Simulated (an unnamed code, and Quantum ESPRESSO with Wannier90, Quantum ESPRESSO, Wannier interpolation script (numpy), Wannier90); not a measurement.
**Do two codes agree on the Hall response of YRh?**

Aim: run one cell of YRh through two programs and see how far the Hall conductivities agree.

Program: unnamed code, and Quantum ESPRESSO with Wannier90. Level of theory: PBE, plane waves, spinors with spin–orbit coupling; Wannier interpolation. Results are calculated unless marked as measured.

This is a report of a sequence of runs, with most program output left out.

## 1. Starting point

Symmetry: Pm-3m, No. 221, cubic system. Conventional cell: a = 3.407 Å, b = 3.407 Å, c = 3.407 Å, α = 90.00°, β = 90.00°, γ = 90.00°. Nearest to Y lie 8 Rh at 2.95 Å. Nearest to Rh lie 8 Y at 2.95 Å. Farther neighbours are not listed.

The cell is taken from the Crystallography Open Database. 

## 2. Self-consistent run, the unnamed code

Without spin–orbit coupling the spin Hall conductivity of a non-magnetic crystal vanishes, so the run uses two-component states. It also sets the energy scale for the windows of the Wannier step. A path through the zone is solved too, as a test for the model.

input.yaml

```yaml
crystal:
  lattice:
    - [3.407, 0.0, 0.0]
    - [0.0, 3.407, 0.0]
    - [0.0, 0.0, 3.407]
  atoms:
    - { symbol: "Y", position: [0.5, 0.5, 0.5] }
    - { symbol: Rh, position: [0.0, 0.0, 0.0] }
kpoints:
  mp_grid: { grid: [6, 6, 6] }
  band_path:
    path:
      - [0.0, 0.0, 0.0]
      - [0.0, 0.5, 0.0]
      - [0.5, 0.5, 0.0]
      - [0.0, 0.0, 0.0]
      - [0.5, 0.5, 0.5]
      - [0.0, 0.5, 0.0]
    npoints: 15
scf:
  occupations: { method: fermi_dirac, width: 0.05 }
  n_extra_bands: 26
  max_iter: 120
hamiltonian:
  xc: pbe
magnetization:
  noncollinear: true
  spin_orbit: true
output:
  write_bands: true
  eigenvalues: true
checkpoint:
  write: ck
```

Started as:

```bash
> dft run input.yaml --threads 2 --pin off --max-ram 6144MiB --backend cpu --events-out ev --progress --plain --runs-dir out
```

Wall time 15 s (2 threads of Arm Neoverse V1, shared host); peak memory 0.45 GiB.

This step gave:

```
Fermi energy : 15.71 eV
```

The run, held to time reversal, converged; its Fermi energy lies at 15.71 eV on this program's zero.

## 3. The Wannier set

The dense sums are done on a tight-binding model made from this coarse mesh. The frozen window covers the Fermi energy, where the model has to be best; the outer window reaches high to give the trial orbitals states to project on.

Trial orbitals: Y 5s, Y 5p, Y 4d, Rh 5s, Rh 5p and Rh 4d (36 spinor functions). The windows are counted from the Fermi energy of the run before: outer to 34.0 eV above it, frozen to 3.0 eV.

input.yaml, the sections that differ from step 2:

```yaml
kpoints:
  mp_grid: { grid: [6, 6, 6] }
checkpoint:
  read: ck
output:
  wannier:
    kmesh: [4, 4, 4]
    projections:
      - { species: "Y", l: s, shell: 5 }
      - { species: "Y", l: p, shell: 5 }
      - { species: "Y", l: d, shell: 4 }
      - { species: Rh, l: s, shell: 5 }
      - { species: Rh, l: p, shell: 5 }
      - { species: Rh, l: d, shell: 4 }
    seedname: w
    disentanglement: { window: [9.64, 49.73], frozen_window: [9.64, 18.71] }
# crystal, scf, hamiltonian, magnetization: as in step 2
```

Elapsed: 29 s, on 2 threads; peak memory 0.69 GiB.

The run warns that some states missed the solver's threshold; the test on the path below shows whether that reached the model.

The run wrote the overlaps, projections and energies for the next step.

## 4. Interpolation on dense meshes

Now the model is summed over the zone. Several meshes show the convergence; the finer ones use the symmetry of the state to skip equivalent points.

A script picks the subspace from the projections, lowers the spread by a short descent, and takes spin and orbital operators from the orthonormalised projections. Pairs of states closer than 0.02 eV are damped in the spin and orbital sums (the key broadening serves the optics alone). Meshes are rounded to multiples of the Wannier mesh, and the results are averaged over the point group, which imposes its zeros and equalities. The tops of the windows are set anew from the energies on the Wannier mesh. 

berry.in

```
seed = w
model = projections
fermi_energy = 15.70550
temperature = 300
threads = 2
electrons = 12
meshes = 24 24 24  48 48 48  72 72 72
reduce_mesh = true
outer_window = 9.64 48.36
frozen_window = 9.64 18.71
subspace_iterations = 15
spread_steps = 150
start = atomic
broadening = 0.05
bands_file = bands.tsv
path = 0 0 0  0 0.5 0  0.5 0.5 0  0 0 0  0.5 0.5 0.5  0 0.5 0
check_window = 1.5
```

Started as:

```bash
> python berry.py berry.in
```

Wall time 63 s (2 threads); peak memory 0.33 GiB.

Counting electrons on the dense mesh moves the Fermi energy by -41 meV from the typed one; the mesh and smearing of the self-consistent run and the miss of the model all enter. All sums of the script use the moved value.

The model follows the run's bands within 1.5 eV of the Fermi energy to 25 meV r.m.s. and 139 meV at worst, inside the 50 and 400 meV that were set as limits.

On the meshes from coarse to fine the spin Hall component z:xy at 300 K reads 1163, 1491 and 1193 (hbar/e) S/cm. The last step changes it by about 25 %, so the sum is not converged.

T = 300 K, mesh [72, 72, 72]. The spin Hall conductivity, z:xy = x:yz = y:zx by shift of the Fermi energy, zero at the neutral filling:

```csv
shift of the Fermi energy (eV),"spin Hall conductivity, z:xy = x:yz = y:zx ((hbar/e) S/cm)"
-1.50,532
-1.40,252
-1.35,171
-1.25,102
-1.20,82.7
-1.10,56.4
-1.00,37.2
-0.95,51.4
-0.85,91.6
-0.75,123
-0.70,144
-0.60,183
-0.55,173
-0.45,162
-0.35,197
-0.30,234
-0.20,386
-0.10,722
-0.05,971
0.00,1193
0.05,1157
0.10,844
0.20,412
0.30,273
0.35,234
0.45,198
0.55,179
0.60,175
0.70,171
0.75,171
0.85,179
0.95,184
1.00,182
1.10,173
1.20,158
1.25,152
1.35,134
1.40,130
1.50,115
```

## 5. SCF on spinors, Quantum ESPRESSO

The second program starts from the same cell.

scf.in

```
&control
  calculation = 'scf', prefix = 'w', outdir = './tmp', pseudo_dir = './pseudo'
/
&system
  ibrav = 0, nat = 2, ntyp = 2
  ecutwfc = 75
  occupations = 'smearing', smearing = 'fd', degauss = 0.003675
  nbnd = 55
  noncolin = .true., lspinorb = .true.
/
&electrons
  conv_thr = 1e-09, mixing_beta = 0.4, mixing_mode = 'plain', electron_maxstep = 100
/
CELL_PARAMETERS angstrom
 3.40700000 0.00000000 0.00000000
 0.00000000 3.40700000 0.00000000
 0.00000000 0.00000000 3.40700000
ATOMIC_SPECIES
 Y 1.0 Y.upf
 Rh 1.0 Rh.upf
ATOMIC_POSITIONS crystal
 Y 0.50000000 0.50000000 0.50000000
 Rh 0.00000000 0.00000000 0.00000000
K_POINTS automatic
 6 6 6 0 0 0
```

Started as:

```bash
> OMP_NUM_THREADS=1 mpirun -n 2 pw.x -nk 2 -in scf.in > scf.out
```

Read from the output:

- Fermi energy: 15.96 eV

The run, held to time reversal, converged; its Fermi energy lies at 15.96 eV on this program's zero.

## 6. Non-self-consistent run

This interface needs every point of a uniform mesh, without symmetry, and many empty states for the outer window.

nscf.in

```
&control
  calculation = 'nscf', prefix = 'w', outdir = './tmp', pseudo_dir = './pseudo', verbosity = 'low'
/
&system
  ibrav = 0, nat = 2, ntyp = 2
  ecutwfc = 75
  occupations = 'smearing', smearing = 'fd', degauss = 0.003675
  nbnd = 90
  noncolin = .true., lspinorb = .true.
  nosym = .true., noinv = .true.
/
&electrons
  conv_thr = 1e-09, mixing_beta = 0.4, mixing_mode = 'plain', electron_maxstep = 100, diago_full_acc = .true.
/
CELL_PARAMETERS angstrom
 3.40700000 0.00000000 0.00000000
 0.00000000 3.40700000 0.00000000
 0.00000000 0.00000000 3.40700000
ATOMIC_SPECIES
 Y 1.0 Y.upf
 Rh 1.0 Rh.upf
ATOMIC_POSITIONS crystal
 Y 0.50000000 0.50000000 0.50000000
 Rh 0.00000000 0.00000000 0.00000000
K_POINTS crystal
64
 0.0000000000 0.0000000000 0.0000000000 0.01562500
 0.0000000000 0.0000000000 0.2500000000 0.01562500
 0.0000000000 0.0000000000 0.5000000000 0.01562500
 ... (the rest of the uniform mesh)
```

Started as:

```bash
> OMP_NUM_THREADS=1 mpirun -n 2 pw.x -nk 2 -in nscf.in > nscf.out
```

## 7. Overlaps, projections and spin matrices

Overlaps between neighbouring points give spreads and the position operator; the spin matrices serve the spin current.

pw2wan.in

```
&inputpp
  outdir = './tmp', prefix = 'w', seedname = 'w'
  write_mmn = .true., write_amn = .true., write_spn = .true., spn_formatted = .true.
/
```

Started as:

```bash
> OMP_NUM_THREADS=1 mpirun -n 2 pw2wannier90.x -in pw2wan.in > pw2wannier90.out
```

## 8. Wannier90

The subspace is chosen for smoothness across the zone with the frozen states kept; with no localisation steps the functions are the projections of the trial orbitals on that subspace.

w.win

```
num_wann = 36
num_bands = 74
exclude_bands = 1-16
dis_win_max = 52.11
dis_froz_max = 18.96
dis_num_iter = 40
dis_conv_tol = 1e-7
dis_mix_ratio = 0.8
num_iter = 0
conv_tol = 1e-6
conv_window = 4
num_print_cycles = 50
guiding_centres = true
spinors = true
spn_formatted = true
write_u_matrices = true
begin projections
f=0.500000,0.500000,0.500000:s;p;d
f=0.000000,0.000000,0.000000:s;p;d
end projections
begin unit_cell_cart
ang
 3.40700000 0.00000000 0.00000000
 0.00000000 3.40700000 0.00000000
 0.00000000 0.00000000 3.40700000
end unit_cell_cart
begin atoms_frac
Y 0.50000000 0.50000000 0.50000000
Rh 0.00000000 0.00000000 0.00000000
end atoms_frac
mp_grid = 4 4 4
begin kpoints
 0.0000000000 0.0000000000 0.0000000000
 0.0000000000 0.0000000000 0.2500000000
 0.0000000000 0.0000000000 0.5000000000
 ... (the rest of the uniform mesh)
end kpoints
```

Started as:

```bash
> OMP_NUM_THREADS=1 mpirun -n 2 wannier90.x w > wannier90.out
```

Wannier90's subspace iteration was stopped at its cap, which is common practice; the check of the interpolation is the first test of the model.

Read from the output:

```yaml
gauge_invariant_spread: 35.37 Å²
diagonal_spread: 4.48e-4 Å²
off_diagonal_spread: 24.15 Å²
total_spread: 59.52 Å²
```

Interpolated by postw90 (geninterp) along a path through the zone, the model misses the run's bands near the Fermi energy by 24 meV r.m.s. (120 meV at most).

## 9. Berry-phase sums

The same sums are made on Wannier90's model.

A script takes Wannier90's subspace and gauge as they are, with no iterations of its own, and reads the exact spin matrices. Pairs of states closer than 0.02 eV are damped in the spin and orbital sums (the key broadening serves the optics alone). Meshes are rounded to multiples of the Wannier mesh, and the results are averaged over the point group, which imposes its zeros and equalities. The key l_leaves_out drops the listed p shells from the orbital operator. 

berry.in

```
seed = w
model = wannier90
reduce_mesh = true
fermi_energy = 15.96378
temperature = 300
threads = 2
electrons = 12
meshes = 24 24 24  48 48 48  72 72 72
outer_window = 9.85 52.11
frozen_window = 9.85 18.96
l_leaves_out = 2 5  # p shells of the metals
broadening = 0.2
```

Started as:

```bash
> python berry.py berry.in
```

Run time: 52 s. Hardware: 2 threads; peak memory 0.34 GiB; 1.7 min of CPU time.

Counting electrons on the dense mesh moves the Fermi energy by -41 meV from the typed one; the mesh and smearing of the self-consistent run and the miss of the model all enter. All sums of the script use the moved value.

The model follows the run's bands within 1.5 eV of the Fermi energy to 24 meV r.m.s. and 120 meV at worst, inside the 50 and 400 meV that were set as limits.

On the meshes from coarse to fine the spin Hall component z:xy at 300 K reads 1128, 1439 and 1167 (hbar/e) S/cm. The last step changes it by about 23 %, so the sum is not converged.

## 10. The two chains compared

Potentials: PAW in the unnamed code, norm-conserving in Quantum ESPRESSO. Cutoffs 420 and 1020.4 eV, self-consistent meshes 6×6×6 and 6×6×6, smearing 0.05 and 0.05 eV.

```csv
quantity,unnamed code,Quantum ESPRESSO
spin Hall conductivity ((hbar/e) S/cm),1193,1167
"miss along the path near the Fermi energy, r.m.s. (eV)",0.02545,0.024
```

The runs together, line z:xy. Spin Hall conductivity, z:xy against shift of the Fermi energy, zero at the neutral filling; values in (hbar/e) S/cm:

```csv
shift of the Fermi energy (eV),unnamed code,Quantum ESPRESSO
-1.50,532,519
-1.40,252,256
-1.30,128,130
-1.20,82.7,84.8
-1.10,56.4,57.5
-1.00,37.2,38
-0.90,74.1,78
-0.80,106,112
-0.65,170,167
-0.55,173,172
-0.45,162,158
-0.35,197,185
-0.25,294,272
-0.15,527,502
-0.05,971,938
0.00,1193,1167
0.05,1157,1167
0.15,568,580
0.25,329,332
0.35,234,234
0.45,198,200
0.55,179,186
0.65,170,183
0.80,175,193
0.90,182,202
1.00,182,204
1.10,173,195
1.20,158,178
1.30,144,155
1.40,130,133
1.50,115,107
```

## 11. What came out

```
spin Hall conductivity, unnamed          : 1193 (hbar/e) S/cm
spin Hall conductivity, Quantum ESPRESSO : 1167 (hbar/e) S/cm
```

What this shows: The spin Hall conductivities, 1193 and 1167, differ by 2.2 % of the larger, which lies inside the last mesh step of the sums (298), so no difference between the programs is shown. In doubt for the unnamed code: the spin Hall value (not converged in the mesh). In doubt for Quantum ESPRESSO: the spin Hall value (not converged in the mesh). Over the scan the two curves (z:xy) lie furthest apart at a shift of -0.05 eV (971 against 938), which is 2.8 % of the larger curve's peak. Both models are summed by one script on like meshes, so this tests the states and the Wannier functions, not the sum. The spin operators differ too: projected for the unnamed code, exact for Quantum ESPRESSO. postw90, at 0 K, on coarse meshes and at the typed Fermi energy (+41 meV from the one used above), gives a spin Hall component z:xy of 1180 on 12×12×12; sums at 0 K on such meshes scatter, so these are rough checks. Only the intrinsic part is computed; wherever there are carriers, scattering adds side-jump and skew parts of either sign.

[Logs and program files are shortened in this print: banners, set-up blocks, solver, clock and traceback lines can be left out without a mark of their own.]

[Logs are printed without paths, hosts, clocks, repeated set-up lines and the standing remarks that a program may print on its own settings, such as how far it seeks lower states.]

[Hosts, paths, dates, database ids (printed as entryN), source tags and the programs' standing remarks are cut or masked in the printed files.]

[Where a cell is said to come from a database of computed structures, the database is the Materials Project.]

[Lattice constants of own cells that a recipe calls measured were typed without a cited source.]

[This study's Quantum ESPRESSO runs used version 7.5.]
